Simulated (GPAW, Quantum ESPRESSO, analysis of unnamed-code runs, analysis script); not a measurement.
Records of electronic-structure calculations.

**Al2O3 (R-3c):Si_Al, transition levels from a 80-atom cell (Quantum ESPRESSO)**

The cell holds 80 atoms: 31 Al, 1 Si and 48 O. Cell: a = 10.292 Å, b = 10.292 Å, c = 10.292 Å, α = 55.4°, β = 55.4°, γ = 55.4°. It derives from Al2O3 (space group R-3c). Nearest the centre at fractional (0.426, 0.426, 0.426): Si2 at 0.05 Å, O26 at 1.76 Å, O49 at 1.76 Å, O20 at 1.76 Å, O47 at 1.92 Å, O18 at 1.92 Å, O25 at 1.92 Å, Al1 at 2.71 Å.

| Quantity | Value |
| --- | --- |
| method | Quantum ESPRESSO plane-wave DFT, PBEsol, GBRV 1.5 PBEsol potentials; relaxation of all atoms of a defect supercell (and 2 further levels or steps) |
| program | Quantum ESPRESSO 7.5 and analysis script |
| settings of one run | k points one point (1/4, 1/4, 1/4), cutoff 544.228 eV, 197 bands, valence O: 6.0, Al: 3.0, Si: 4.0 e, potential kinds O: us, Al: us, Si: us, pp set GBRV 1.5 PBEsol, ecut scale 0.9, cell from relaxed with Quantum ESPRESSO at this level in an earlier run |
| cost | 2 runs, 18 min in all on 4 MPI ranks of Intel Xeon Platinum 8259CL at 2.50GHz (Skylake/Cascade Lake), shared host (the runs of this entry) |
| notes | The program’s warnings: the system is metallic, specify occupations. Keep in mind: one k-point off the zone centre stands for the whole zone; PBEsol makes the gap too small and tends to spread out bound carriers. |
| gap of the host | 5.99 eV |
| formation energy at charge plus 1, Fermi level at the valence top, the exchanged atoms from their elements | -1.26 eV |

With Quantum ESPRESSO, Si_Al has (+1/0) at 5.93 eV from the valence top, in doubt (see the remarks), in a gap of 5.99 eV (charges 0 to +1 were run). The largest correction, 0.248 eV at charge +1, is 0.227 eV from the point charge and 0.021 eV from the shift.

[Hosts, paths, dates, database ids (printed as entryN), source tags and the programs' standing remarks are cut or masked in the printed files.]
